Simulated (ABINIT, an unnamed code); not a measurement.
Planning a run of ABINIT 10.8.3.22 (patched build) on Li2HN (R3m). The input:

```
acell 3*1.0 Angstrom
rprim 
  1.801550854310 1.040125870694 3.032341226900
  -1.801550854310 1.040125870694 3.032341226900
  0.000000000000 -2.080251741389 3.032341226900
ntypat 3
znucl 3 1 7
natom 4
typat 1 1 2 3
xred 
  0.282210000000 0.282210000000 0.282210000000
  0.747246000000 0.747246000000 0.747246000000
  0.088517000000 0.088517000000 0.088517000000
  0.975026000000 0.975026000000 0.975026000000
pp_dirpath "pseudos"
pseudos "Li.upf, H.upf, N.upf"
ecut 36
ngkpt 8 8 8
nshiftk 1
shiftk 0.11 0.21 0.31
kptopt 3
chksymbreak 0
istwfk *1
occopt 1
irdwfk 1
optdriver 99
bs_calctype 1
mbpt_sciss 1.472 eV
bs_loband 4
nband 8
bs_exchange_term 1
bs_coulomb_term 21
bs_coupling 0
bs_algorithm 2
bs_freq_mesh 0 10 0.1 eV
zcut 0.15 eV
ecuteps 3
ecutwfn 18
inclvkb 2
mdf_epsinf 3.7
irdden 1
bs_haydock_niter 300
bs_haydock_tol -0.02 0
indata_prefix "in"
outdata_prefix "out"
tmpdata_prefix "tmp"
```

```sh
abinit run.abi > log
```

How long will it take on 1 MPI rank of Arm Neoverse V1, shared host, and how much memory?

It took 6.7 min; on shared hardware allow 3.3 min to 13 min. Peak host memory was 1.4 GiB.

The kernel grows as the square of the matrix size, and full diagonalisation as its cube.

[Paths, hosts, dates, memory and timing lines, banners, echoed tables and standing remarks are left out of the program output.]

[Logs are printed without paths, hosts, clocks, repeated set-up lines and the standing remarks that a program may print on its own settings, such as how far it seeks lower states.]

[Runs of the session that timed out or met a known fault of the program may be left out.]

[Hosts, paths, dates, database ids (printed as entryN), source tags and the programs' standing remarks are cut or masked in the printed files.]

[G0W0 gaps are taken among the corrected bands and points alone; a level outside them can change the order at an edge.]

[Where the unnamed code stands beside ABINIT at settings called matched, ABINIT's density can come from a denser mesh and the files from another edition; pairs whose starting gaps differed by over 0.03 eV were left out, so agreement reads better than it is.]
